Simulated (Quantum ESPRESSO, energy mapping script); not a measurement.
# NaFeO2: J from the energies of magnetic orders (isotropic strain to volume × 0.94)

Wanted: the magnetic order of NaFeO2, its couplings and an estimate of its ordering temperature, by PBE+U (4.5 eV), QE, GBRV.

Method: PBE with U = 4.5 eV on Fe d, ortho-atomic projectors; plane waves, U on orthogonalised atomic orbitals unless named otherwise, collinear spin, no spin–orbit coupling, in Quantum ESPRESSO 7.5.

The database entry behind the starting cell differs from later determinations by our own check (an axis about 1.0 % short against later determinations), so it need not match the best structure at ambient conditions.

## (1) The structure

The structure is trigonal, space group R-3m (No. 166). Conventional cell: a = 2.957 Å, b = 2.957 Å, c = 15.609 Å, α = 90.00°, β = 90.00°, γ = 120.00°. Nearest to Na lie 6 O at 2.44 Å. Nearest to Fe lie 6 O at 1.91 Å. O has 3 Fe at 1.91 Å and 3 Na at 2.44 Å nearest. Farther neighbours and most contacts between anions are not listed.

This cell differs from the given one by: isotropic strain to volume × 0.94. Atoms follow the cell and are not relaxed.

A Hubbard U penalises fractional filling of the shell. It raises the cost of virtual hops to the neighbours, so couplings that rest on such hops usually weaken. These runs use Quantum ESPRESSO.

## (2) Run 1 (parallel; cell A, 8 atoms)

Each cell gets its own parallel run on the same mesh, so that most of the mesh error cancels in the differences.

The potential files are GBRV's for PBE; pw.x takes the functional from them. The tables below number the atoms in the order of the source structure, while pw.in lists the atoms with a U first.

Contents of pw.in:

```
&control
  calculation = 'scf'
  prefix = 'pw'
  outdir = './tmp/'
  pseudo_dir = './pseudo/'
  verbosity = 'low'
/
&system
  ibrav = 0
  nat = 8
  ntyp = 3
  ecutwfc = 45
  ecutrho = 360
  nbnd = 55
  occupations = 'smearing'
  smearing = 'fd'
  degauss = 0.00367493
  nspin = 2
  starting_magnetization(1) = 0.2500
/
&electrons
  conv_thr = 2.0e-08
  electron_maxstep = 120
  mixing_beta = 0.3
  mixing_mode = 'plain'
/
ATOMIC_SPECIES
  Fe 55.8450 Fe.upf
  Na 22.9898 Na.upf
  O 15.9990 O.upf
CELL_PARAMETERS angstrom
  -1.47855678 2.56093547 0.00000000
  -4.43567034 -2.56093547 0.00000000
  1.47855678 0.85364516 5.20293101
ATOMIC_POSITIONS crystal
  Fe 0.50000000 0.00000000 0.50000000
  Fe 0.00000000 0.50000000 0.50000000
  Na 0.50000000 0.50000000 0.00000000
  Na 0.00000000 0.00000000 0.00000000
  O 0.50000000 0.27800000 0.33400000
  O 0.00000000 0.77800000 0.33400000
  O 0.50000000 0.72200000 0.66600000
  O 0.00000000 0.22200000 0.66600000
K_POINTS automatic
  7 4 4 0 0 0
HUBBARD {ortho-atomic}
U Fe-3d 4.5
```

The run is started by

```
$ OMP_NUM_THREADS=1 mpirun -n 4 pw.x -nk 4 -in pw.in > pw.out
```

Output:

```text
Program PWSCF v.7.5 starts
[...]
unit-cell volume          =     531.7914 (a.u.)^3
     number of atoms/cell      =            8
[...]
number of electrons       =        74.00
     number of Kohn-Sham states=           55
     kinetic-energy cutoff     =      45.0000  Ry
     charge density cutoff     =     360.0000  Ry
     scf convergence threshold =      2.0E-08
[...]
Exchange-correlation= SLA  PW   PBE  PBE
[...]
Hubbard projectors: ortho-atomic
     Hubbard parameters of DFT+U (Dudarev formulation) in eV:
[...]
atomic species   magnetization
[...]
4 Sym. Ops., with inversion, found
[...]
number of k points=    40  Fermi-Dirac smearing, width (Ry)=  0.0037
[...]
Number of occupied Hubbard levels =   10.0000
     Atomic wfc used for Hubbard projectors are orthogonalized
[...]
iteration #  1     ecut=    45.00 Ry     beta= 0.30
[...]
Number of occupied Hubbard levels =   10.7140
     total energy              =    -820.04629696 Ry
     estimated scf accuracy    <       2.19373996 Ry
     total magnetization       =    10.00 Bohr mag/cell
     absolute magnetization    =    10.00 Bohr mag/cell
     iteration #  2     ecut=    45.00 Ry     beta= 0.30
[...]
total energy              =    -820.35423648 Ry
     estimated scf accuracy    <       0.22730159 Ry
     total magnetization       =    10.00 Bohr mag/cell
     absolute magnetization    =    10.00 Bohr mag/cell
     iteration #  3     ecut=    45.00 Ry     beta= 0.30
[...]
total energy              =    -820.37253947 Ry
     estimated scf accuracy    <       0.06148859 Ry
     total magnetization       =    10.00 Bohr mag/cell
     absolute magnetization    =    10.00 Bohr mag/cell
     iteration #  4     ecut=    45.00 Ry     beta= 0.30
[...]
total energy              =    -820.38115869 Ry
     estimated scf accuracy    <       0.01637061 Ry
     total magnetization       =    10.00 Bohr mag/cell
     absolute magnetization    =    10.00 Bohr mag/cell
     iteration #  5     ecut=    45.00 Ry     beta= 0.30
[...]
total energy              =    -820.38277292 Ry
     estimated scf accuracy    <       0.00127634 Ry
     total magnetization       =    10.00 Bohr mag/cell
     absolute magnetization    =    10.00 Bohr mag/cell
     iteration #  6     ecut=    45.00 Ry     beta= 0.30
[...]
total energy              =    -820.38299629 Ry
     estimated scf accuracy    <       0.00032437 Ry
     total magnetization       =    10.00 Bohr mag/cell
     absolute magnetization    =    10.00 Bohr mag/cell
     iteration #  7     ecut=    45.00 Ry     beta= 0.30
[...]
total energy              =    -820.38308463 Ry
     estimated scf accuracy    <       0.00003806 Ry
     total magnetization       =    10.00 Bohr mag/cell
     absolute magnetization    =    10.00 Bohr mag/cell
     iteration #  8     ecut=    45.00 Ry     beta= 0.30
[...]
total energy              =    -820.38310283 Ry
     estimated scf accuracy    <       0.00000338 Ry
     total magnetization       =    10.00 Bohr mag/cell
     absolute magnetization    =    10.00 Bohr mag/cell
     iteration #  9     ecut=    45.00 Ry     beta= 0.30
[...]
total energy              =    -820.38310465 Ry
     estimated scf accuracy    <       0.00000073 Ry
     total magnetization       =    10.00 Bohr mag/cell
     absolute magnetization    =    10.00 Bohr mag/cell
     iteration # 10     ecut=    45.00 Ry     beta= 0.30
[...]
total energy              =    -820.38310525 Ry
     estimated scf accuracy    <       0.00000005 Ry
     total magnetization       =    10.00 Bohr mag/cell
     absolute magnetization    =    10.00 Bohr mag/cell
     iteration # 11     ecut=    45.00 Ry     beta= 0.30
[...]
Magnetic moment per site  (integrated on atomic sphere of radius R)
     atom   1 (R=0.267)  charge= 12.8490  magn=  3.8982
     atom   2 (R=0.267)  charge= 12.8490  magn=  3.8982
     atom   3 (R=0.340)  charge=  8.0430  magn=  0.0098
     atom   4 (R=0.340)  charge=  8.0430  magn=  0.0098
     atom   5 (R=0.267)  charge=  5.4103  magn=  0.2961
     atom   6 (R=0.267)  charge=  5.4103  magn=  0.2961
     atom   7 (R=0.267)  charge=  5.4103  magn=  0.2961
     atom   8 (R=0.267)  charge=  5.4103  magn=  0.2961
     End of self-consistent calculation
     =================== HUBBARD OCCUPATIONS ===================
     ------------------------ ATOM    1 ------------------------
     Tr[ns(  1)] (up, down, total) =   4.97513  0.74374  5.71887
     Atomic magnetic moment for atom   1 =   4.23140
     SPIN  1
     eigenvalues:
       0.993  0.994  0.994  0.997  0.997
     eigenvectors (columns):
       1.000 -0.000  0.000 -0.000 -0.000
      -0.000 -0.397 -0.229  0.768 -0.448
      -0.000 -0.229  0.397  0.447  0.768
[...]
-0.000 -0.000  0.180 -0.095 -0.000
      -0.000 -0.000 -0.095  0.155 -0.000
      -0.000 -0.095 -0.000 -0.000  0.155
     Number of occupied Hubbard levels =   11.4377
 ------ SPIN UP ------------
          k = 0.0000 0.0000 0.0000 (  2679 PWs)   bands (ev):
   -80.7131 -80.7071 -46.8026 -46.7936 -46.6771 -46.6279 -46.6128 -46.6126
   -40.8220 -40.7943 -12.9410 -12.7698 -12.7206 -12.6799 -12.6646 -12.6646
    -9.4929  -7.9170  -7.6766  -6.9331   1.5914   1.8232   1.8232   2.0499
     2.5292   3.5457   3.8609   3.8611   4.3145   4.6664   4.9173   6.1370
     6.6777   7.2304   7.9298   8.2813   8.5578   8.5578  10.0321  10.8687
    10.9134  10.9134  13.5300  16.9398  18.0231  18.6694  20.2212  20.7298
    22.4273  24.6708  24.9088  26.2861  26.5697  26.5697  27.1550
          k = 0.0000 0.0000 0.1421 (  2701 PWs)   bands (ev):
   -80.7131 -80.7071 -46.8027 -46.7936 -46.6771 -46.6279 -46.6128 -46.6127
   -40.8220 -40.7942 -12.9421 -12.7864 -12.7207 -12.6795 -12.6647 -12.6647
    -9.4164  -7.8994  -7.6977  -7.0182   1.6287   1.8252   1.8252   2.1741
     2.5307   3.5285   3.8618   3.8619   4.3147   4.6552   4.9581   6.1984
[...]
22.1831  24.6754  25.0070  26.4385  26.4386  26.9126  27.3835
          k =-0.0000 0.0000-0.2842 (  2698 PWs)   bands (ev):
[...]
21.9353  24.7576  25.8333  26.3402  26.3403  27.3457  27.6021
          k =-0.1250-0.0722 0.0474 (  2700 PWs)   bands (ev):
[...]
22.3368  23.8967  25.1468  25.3828  25.7010  26.9547  27.3198
          k =-0.1250-0.0722 0.1895 (  2700 PWs)   bands (ev):
[...]
22.2533  24.3130  24.9895  25.7298  25.7693  26.8372  27.5200
          k =-0.1250-0.0722-0.2368 (  2694 PWs)   bands (ev):
[...]
22.0395  24.6296  24.8073  25.3884  26.3879  26.9359  27.7004
          k =-0.1250-0.0722-0.0947 (  2683 PWs)   bands (ev):
[...]
22.1060  24.0249  24.9455  25.1068  25.8004  27.1051  27.4753
          k = 0.2500 0.1443-0.0947 (  2692 PWs)   bands (ev):
[...]
22.9159  22.9159  23.8486  23.8486  27.0216  27.0216  27.4693
          k = 0.2500 0.1443 0.0474 (  2711 PWs)   bands (ev):
[...]
22.5323  22.8428  24.0063  24.5251  26.4125  26.9359  27.6217
          k = 0.2500 0.1443-0.3789 (  2712 PWs)   bands (ev):
[...]
22.6157  22.6157  25.0455  25.0455  25.5372  25.5372  27.9234
          k =-0.0714 0.1237-0.0000 (  2710 PWs)   bands (ev):
[...]
k =-0.0714 0.1237 0.1421 (  2711 PWs)   bands (ev):
[...]
[... cut ...]
[...]
k = 0.1786 0.2681-0.0947 (  2704 PWs)   bands (ev):
[...]
k = 0.1786 0.2681 0.0474 (  2710 PWs)   bands (ev):
[...]
k = 0.1786 0.2681-0.3789 (  2712 PWs)   bands (ev):
[...]
k =-0.1429 0.2474-0.0000 (  2716 PWs)   bands (ev):
[...]
k =-0.1429 0.2474 0.1421 (  2722 PWs)   bands (ev):
[...]
k =-0.1429 0.2474-0.2842 (  2728 PWs)   bands (ev):
[...]
k =-0.2679 0.1753 0.0474 (  2709 PWs)   bands (ev):
[...]
k =-0.2679 0.1753 0.1895 (  2709 PWs)   bands (ev):
[...]
k =-0.2679 0.1753-0.2368 (  2719 PWs)   bands (ev):
[...]
k =-0.2679 0.1753-0.0947 (  2717 PWs)   bands (ev):
[...]
k = 0.1071 0.3918-0.0947 (  2714 PWs)   bands (ev):
[...]
k = 0.1071 0.3918 0.0474 (  2709 PWs)   bands (ev):
[...]
k = 0.1071 0.3918-0.3789 (  2728 PWs)   bands (ev):
[...]
k =-0.2143 0.3712-0.0000 (  2736 PWs)   bands (ev):
[...]
k =-0.2143 0.3712 0.1421 (  2725 PWs)   bands (ev):
[...]
k =-0.2143 0.3712-0.2842 (  2716 PWs)   bands (ev):
[...]
k =-0.3393 0.2990 0.0474 (  2708 PWs)   bands (ev):
[...]
k =-0.3393 0.2990 0.1895 (  2711 PWs)   bands (ev):
[...]
k =-0.3393 0.2990-0.2368 (  2730 PWs)   bands (ev):
[...]
22.9657  23.3046  24.7591  24.8739  25.8224  25.8757  27.1361
          k =-0.3393 0.2990-0.0947 (  2732 PWs)   bands (ev):
[...]
23.0348  23.3661  24.9410  25.0616  25.7272  26.0273  26.9626
          k = 0.0357 0.5155-0.0947 (  2696 PWs)   bands (ev):
[...]
23.1441  23.1441  25.6939  25.6939  26.3310  26.3310  27.5584
          k = 0.0357 0.5155 0.0474 (  2715 PWs)   bands (ev):
[...]
22.9924  23.0034  25.3721  25.6041  25.7972  25.8608  27.5263
          k = 0.0357 0.5155-0.3789 (  2724 PWs)   bands (ev):
[...]
-40.7871 -40.7871 -12.9208 -12.9208 -12.7134 -12.7134 -12.6728 -12.6728
    -7.2361  -7.2361  -6.8870  -6.8870   4.0619   4.0619   5.4475   5.4475
     6.7085   6.7085   7.2784   7.2784   7.6365   7.6365   8.5542   8.5542
    12.3880  12.3880  13.1739  13.1740  13.2096  13.2097  14.5217  14.5217
    15.0610  15.0610  17.1329  17.1329  19.4257  19.4258  21.9156  21.9156
    22.8800  22.8800  25.2302  25.2302  25.9973  25.9973  27.3344
     the Fermi energy is    11.6412 ev
!    total energy              =    -820.38310568 Ry
     estimated scf accuracy    <          7.4E-09 Ry
     smearing contrib. (-TS)   =      -0.00000001 Ry
     internal energy E=F+TS    =    -820.38310567 Ry
     The total energy is F=E-TS. E is the sum of the following terms:
     one-electron contribution =    -509.88030947 Ry
     hartree contribution      =     291.58213061 Ry
     xc contribution           =    -117.48731021 Ry
     ewald contribution        =    -484.80091414 Ry
     Hubbard energy            =       0.20329753 Ry
     total magnetization       =    10.00 Bohr mag/cell
     absolute magnetization    =    10.00 Bohr mag/cell
     convergence has been achieved in  11 iterations
=------------------------------------------------------------------------------=
   JOB DONE.
=------------------------------------------------------------------------------=
```

Elapsed: 73 s, on 4 MPI ranks of Arm Neoverse V1, shared host; peak memory 0.69 GiB.

Spin moment in the sphere by atom:

```tsv
atom	spin moment in the sphere (μB)
Na1	0.01
Na2	0.01
Fe3	3.90
Fe4	3.90
O5	0.30
O6	0.30
O7	0.30
O8	0.30
```

The run ends ferromagnetic.

## (3) Compensated +− start in cell A (8 atoms)

This order reverses 4 of the 6 neighbours at 2.96 Å and 4 of the 6 neighbours at 5.48 Å, counted for an average magnetic atom.

Changes to pw.in since step 2:

```diff
@@ -10,6 +10,6 @@
   nat = 8
-  ntyp = 3
+  ntyp = 4
   ecutwfc = 45
   ecutrho = 360
-  nbnd = 55
+  nbnd = 50
   occupations = 'smearing'
@@ -19,2 +19,3 @@
   starting_magnetization(1) = 0.2500
+  starting_magnetization(2) = -0.2500
 /
@@ -27,3 +28,4 @@
 ATOMIC_SPECIES
-  Fe 55.8450 Fe.upf
+  Fe1 55.8450 Fe.upf
+  Fe2 55.8450 Fe.upf
   Na 22.9898 Na.upf
@@ -35,4 +37,4 @@
 ATOMIC_POSITIONS crystal
-  Fe 0.50000000 0.00000000 0.50000000
-  Fe 0.00000000 0.50000000 0.50000000
+  Fe1 0.50000000 0.00000000 0.50000000
+  Fe2 0.00000000 0.50000000 0.50000000
   Na 0.50000000 0.50000000 0.00000000
@@ -46,2 +48,3 @@
 HUBBARD {ortho-atomic}
-U Fe-3d 4.5
+U Fe1-3d 4.5
+U Fe2-3d 4.5
```

Output:

```text
[banner, memory and clock lines left out]
Program PWSCF v.7.5 starts
[...]
unit-cell volume          =     531.7914 (a.u.)^3
     number of atoms/cell      =            8
[...]
number of electrons       =        74.00
     number of Kohn-Sham states=           50
     kinetic-energy cutoff     =      45.0000  Ry
     charge density cutoff     =     360.0000  Ry
     scf convergence threshold =      2.0E-08
[...]
Exchange-correlation= SLA  PW   PBE  PBE
[...]
Hubbard projectors: ortho-atomic
     Hubbard parameters of DFT+U (Dudarev formulation) in eV:
[...]
atomic species   magnetization
[...]
4 Sym. Ops., with inversion, found
[...]
number of k points=    40  Fermi-Dirac smearing, width (Ry)=  0.0037
[...]
Number of occupied Hubbard levels =   10.0000
     Atomic wfc used for Hubbard projectors are orthogonalized
[...]
iteration #  1     ecut=    45.00 Ry     beta= 0.30
[...]
Number of occupied Hubbard levels =   10.7571
     total energy              =    -820.06286658 Ry
     estimated scf accuracy    <       2.16361356 Ry
     total magnetization       =     0.00 Bohr mag/cell
     absolute magnetization    =     9.32 Bohr mag/cell
     iteration #  2     ecut=    45.00 Ry     beta= 0.30
[...]
total energy              =    -820.36870438 Ry
     estimated scf accuracy    <       0.25285079 Ry
     total magnetization       =    -0.00 Bohr mag/cell
     absolute magnetization    =     8.54 Bohr mag/cell
     iteration #  3     ecut=    45.00 Ry     beta= 0.30
[...]
total energy              =    -820.38990583 Ry
     estimated scf accuracy    <       0.06329028 Ry
     total magnetization       =     0.00 Bohr mag/cell
     absolute magnetization    =     8.85 Bohr mag/cell
[...]
total energy              =    -820.40015333 Ry
[...]
iteration # 11     ecut=    45.00 Ry     beta= 0.30
[...]
total energy              =    -820.40015364 Ry
     estimated scf accuracy    <       0.00000005 Ry
     total magnetization       =     0.00 Bohr mag/cell
     absolute magnetization    =     8.91 Bohr mag/cell
     iteration # 12     ecut=    45.00 Ry     beta= 0.30
[...]
Magnetic moment per site  (integrated on atomic sphere of radius R)
     atom   1 (R=0.267)  charge= 12.8595  magn=  3.8346
     atom   2 (R=0.267)  charge= 12.8595  magn= -3.8346
     atom   3 (R=0.340)  charge=  8.0425  magn=  0.0102
[...]
22.6230  25.0588
          k = 0.0000 0.0000 0.1421 (  2701 PWs)   bands (ev):
[...]
22.5660  25.1230
          k =-0.0000 0.0000-0.2842 (  2698 PWs)   bands (ev):
[...]
22.5459  25.1978
          k =-0.1250-0.0722 0.0474 (  2700 PWs)   bands (ev):
[...]
k =-0.1250-0.0722 0.1895 (  2700 PWs)   bands (ev):
[...]
k =-0.1250-0.0722-0.2368 (  2694 PWs)   bands (ev):
[...]
k =-0.1250-0.0722-0.0947 (  2683 PWs)   bands (ev):
[...]
k = 0.2500 0.1443-0.0947 (  2692 PWs)   bands (ev):
[...]
k = 0.2500 0.1443 0.0474 (  2711 PWs)   bands (ev):
[...]
k = 0.2500 0.1443-0.3789 (  2712 PWs)   bands (ev):
[...]
k =-0.0714 0.1237-0.0000 (  2710 PWs)   bands (ev):
[...]
[... cut ...]
[...]
k =-0.1964 0.0515-0.2368 (  2701 PWs)   bands (ev):
[...]
k = 0.1786 0.2681-0.0947 (  2704 PWs)   bands (ev):
[...]
k = 0.1786 0.2681 0.0474 (  2710 PWs)   bands (ev):
[...]
k =-0.1429 0.2474 0.1421 (  2722 PWs)   bands (ev):
[...]
k =-0.2679 0.1753 0.0474 (  2709 PWs)   bands (ev):
[...]
k =-0.2679 0.1753 0.1895 (  2709 PWs)   bands (ev):
[...]
k = 0.1071 0.3918 0.0474 (  2709 PWs)   bands (ev):
[...]
k =-0.2143 0.3712 0.1421 (  2725 PWs)   bands (ev):
[...]
k =-0.3393 0.2990 0.0474 (  2708 PWs)   bands (ev):
[...]
k =-0.3393 0.2990 0.1895 (  2711 PWs)   bands (ev):
[...]
k =-0.3393 0.2990-0.2368 (  2730 PWs)   bands (ev):
[...]
k =-0.3393 0.2990-0.0947 (  2732 PWs)   bands (ev):
[...]
k = 0.0357 0.5155-0.0947 (  2696 PWs)   bands (ev):
[...]
k = 0.0357 0.5155 0.0474 (  2715 PWs)   bands (ev):
[...]
22.4942  22.7114
          k = 0.0357 0.5155-0.3789 (  2724 PWs)   bands (ev):
[...]
7.8960   8.1978   8.3112   9.7190  10.5033  12.7358  13.1042  13.3702
    14.5169  14.8591  16.8932  16.9657  19.0460  19.3074  21.1279  21.5747
    22.5836  22.6638
     the Fermi energy is    11.7097 ev
!    total energy              =    -820.40015385 Ry
     estimated scf accuracy    <          4.1E-09 Ry
     smearing contrib. (-TS)   =      -0.00000000 Ry
     internal energy E=F+TS    =    -820.40015385 Ry
     The total energy is F=E-TS. E is the sum of the following terms:
     one-electron contribution =    -510.10336489 Ry
     hartree contribution      =     291.72042629 Ry
     xc contribution           =    -117.43714150 Ry
     ewald contribution        =    -484.80091414 Ry
     Hubbard energy            =       0.22084038 Ry
     total magnetization       =    -0.00 Bohr mag/cell
     absolute magnetization    =     8.91 Bohr mag/cell
     convergence has been achieved in  12 iterations
```

Elapsed: 72 s, on 4 MPI ranks; peak memory 0.84 GiB.

Spin moment in the sphere by atom:

```tsv
atom	spin moment in the sphere (μB)
Na1	0.01
Na2	-0.01
Fe3	3.83
Fe4	-3.83
O5	-0.08
O6	0.08
O7	-0.08
O8	0.08
```

The run ends antiferromagnetic, 115.98 meV a magnetic atom below the parallel order of its cell.

## (4) Run 3 (parallel; cell B, 8 atoms)

A new cell needs its own zero of energy.

This run holds the same structure in another cell (α 108.2 → 99.0°, β 90.0 → 105.7°).

Contents of pw.in:

```
&control
  calculation = 'scf'
  prefix = 'pw'
  outdir = './tmp/'
  pseudo_dir = './pseudo/'
  verbosity = 'low'
/
&system
  ibrav = 0
  nat = 8
  ntyp = 3
  ecutwfc = 45
  ecutrho = 360
  nbnd = 55
  occupations = 'smearing'
  smearing = 'fd'
  degauss = 0.00367493
  nspin = 2
  starting_magnetization(1) = 0.2500
/
&electrons
  conv_thr = 2.0e-08
  electron_maxstep = 120
  mixing_beta = 0.3
  mixing_mode = 'plain'
/
ATOMIC_SPECIES
  Fe 55.8450 Fe.upf
  Na 22.9898 Na.upf
  O 15.9990 O.upf
CELL_PARAMETERS angstrom
  -2.95711356 0.00000000 0.00000000
  0.00000000 5.12187093 0.00000000
  1.47855678 -0.85364516 -5.20293101
ATOMIC_POSITIONS crystal
  Fe 0.25000000 0.75000000 0.50000000
  Fe 0.75000000 0.25000000 0.50000000
  Na 0.00000000 0.00000000 0.00000000
  Na 0.50000000 0.50000000 0.00000000
  O 0.83300000 0.61100000 0.66600000
  O 0.33300000 0.11100000 0.66600000
  O 0.66700000 0.88900000 0.33400000
  O 0.16700000 0.38900000 0.33400000
K_POINTS automatic
  7 4 7 0 0 0
HUBBARD {ortho-atomic}
U Fe-3d 4.5
```

Output:

```text
[banner, memory and clock lines left out]
Program PWSCF v.7.5 starts
[...]
unit-cell volume          =     531.7914 (a.u.)^3
     number of atoms/cell      =            8
[...]
number of electrons       =        74.00
     number of Kohn-Sham states=           55
     kinetic-energy cutoff     =      45.0000  Ry
     charge density cutoff     =     360.0000  Ry
[...]
The total energy is F=E-TS. E is the sum of the following terms:
     one-electron contribution =    -509.88028244 Ry
     hartree contribution      =     291.58210339 Ry
     xc contribution           =    -117.48730807 Ry
     ewald contribution        =    -484.80091434 Ry
     Hubbard energy            =       0.20329761 Ry
     total magnetization       =    10.00 Bohr mag/cell
     absolute magnetization    =    10.00 Bohr mag/cell
     convergence has been achieved in  11 iterations
[key lines of the parts left out:]
!    total energy              =    -820.38310385 Ry
the Fermi energy is    11.6414 ev
```

It took 1.8 min on 4 MPI ranks; peak memory 0.79 GiB.

The run ends ferromagnetic. For each magnetic atom its energy differs from the parallel run of the first cell by 0.01 meV, an error that one common reference would have brought in.

(Part 1 of 2 ends here.)

[Logs and program files are shortened in this print: banners, set-up blocks, solver, clock and traceback lines can be left out without a mark of their own.]

[Logs are printed without paths, hosts, clocks, repeated set-up lines and the standing remarks that a program may print on its own settings, such as how far it seeks lower states.]

[Hosts, paths, dates, database ids (printed as entryN), source tags and the programs' standing remarks are cut or masked in the printed files.]

[Where a cell is said to come from a database of computed structures, the database is the Materials Project.]
